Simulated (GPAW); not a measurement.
An input for GPAW 26.7.0 (LiTaO3 (R3c)):

```python
import json
import numpy as np
from gpaw.mpi import world
from gpaw import GPAW

path = [[0.000000, 0.000000, 0.000000],
    [-0.062500, -0.062500, -0.062500],
    [-0.125000, -0.125000, -0.125000],
    [-0.187500, -0.187500, -0.187500],
    [-0.250000, -0.250000, -0.250000],
    [-0.312500, -0.312500, -0.312500],
    [-0.375000, -0.375000, -0.375000],
    [-0.437500, -0.437500, -0.437500],
    [-0.500000, -0.500000, -0.500000],
    [-0.500000, -0.467073, -0.532927],
    [-0.500000, -0.434145, -0.565855],
    [-0.500000, -0.401218, -0.598782],
    [-0.500000, -0.368291, -0.631709],
    [-0.500000, -0.335364, -0.664636],
    [-0.500000, -0.302436, -0.697564],
    [-0.500000, -0.269509, -0.730491],
    [-0.500000, -0.236582, -0.763418],
    [-0.236582, 0.236582, -0.500000],
    [-0.207009, 0.207009, -0.500000],
    [-0.177436, 0.177436, -0.500000],
    [-0.147864, 0.147864, -0.500000],
    [-0.118291, 0.118291, -0.500000],
    [-0.088718, 0.088718, -0.500000],
    [-0.059145, 0.059145, -0.500000],
    [-0.029573, 0.029573, -0.500000],
    [0.000000, 0.000000, -0.500000],
    [0.000000, 0.000000, -0.437500],
    [0.000000, 0.000000, -0.375000],
    [0.000000, 0.000000, -0.312500],
    [0.000000, 0.000000, -0.250000],
    [0.000000, 0.000000, -0.187500],
    [0.000000, 0.000000, -0.125000],
    [0.000000, 0.000000, -0.062500],
    [0.000000, 0.000000, 0.000000],
    [0.000000, 0.046036, -0.046036],
    [0.000000, 0.092073, -0.092073],
    [0.000000, 0.138109, -0.138109],
    [0.000000, 0.184145, -0.184145],
    [0.000000, 0.230182, -0.230182],
    [0.000000, 0.276218, -0.276218],
    [0.000000, 0.322255, -0.322255],
    [-0.000000, 0.368291, -0.368291],
    [-0.368291, 0.000000, -0.631709],
    [-0.384755, 0.000000, -0.615245],
    [-0.401218, 0.000000, -0.598782],
    [-0.417682, 0.000000, -0.582318],
    [-0.434145, 0.000000, -0.565855],
    [-0.450609, 0.000000, -0.549391],
    [-0.467073, 0.000000, -0.532927],
    [-0.483536, 0.000000, -0.516464],
    [-0.500000, 0.000000, -0.500000],
    [-0.437500, 0.000000, -0.437500],
    [-0.375000, 0.000000, -0.375000],
    [-0.312500, 0.000000, -0.312500],
    [-0.250000, 0.000000, -0.250000],
    [-0.187500, 0.000000, -0.187500],
    [-0.125000, 0.000000, -0.125000],
    [-0.062500, 0.000000, -0.062500],
    [0.000000, 0.000000, 0.000000]]
calc = GPAW('gs.gpw').fixed_density(kpts=path,
    symmetry='off',
    nbands=42,
    convergence={'bands': 38},
    txt='bands.txt')
res = {}
kpts = calc.get_ibz_k_points()
res['kpts'] = kpts
res['eigenvalues'] = [calc.get_eigenvalues(kpt=k) for k in range(len(kpts))]
res['n_electrons'] = calc.get_number_of_electrons()

if world.rank == 0:
    with open('result.json', 'w') as f:
        json.dump(res, f, default=lambda x: x.tolist())
```

```sh
mpirun -n 4 gpaw python run.py
```

Q: Estimate wall time and host memory on 4 MPI ranks of Arm Neoverse V2, shared host.

It took 39 s; on shared hardware allow 19 s to 77 s. Peak host memory was 1.2 GiB.

[Paths, hosts, dates, memory and timing lines, banners, echoed tables and standing remarks are left out of the program output.]

[Logs are printed without paths, hosts, clocks, repeated set-up lines and the standing remarks that a program may print on its own settings, such as how far it seeks lower states.]

[Runs of the session that timed out or met a known fault of the program may be left out.]

[Hosts, paths, dates, database ids (printed as entryN), source tags and the programs' standing remarks are cut or masked in the printed files.]
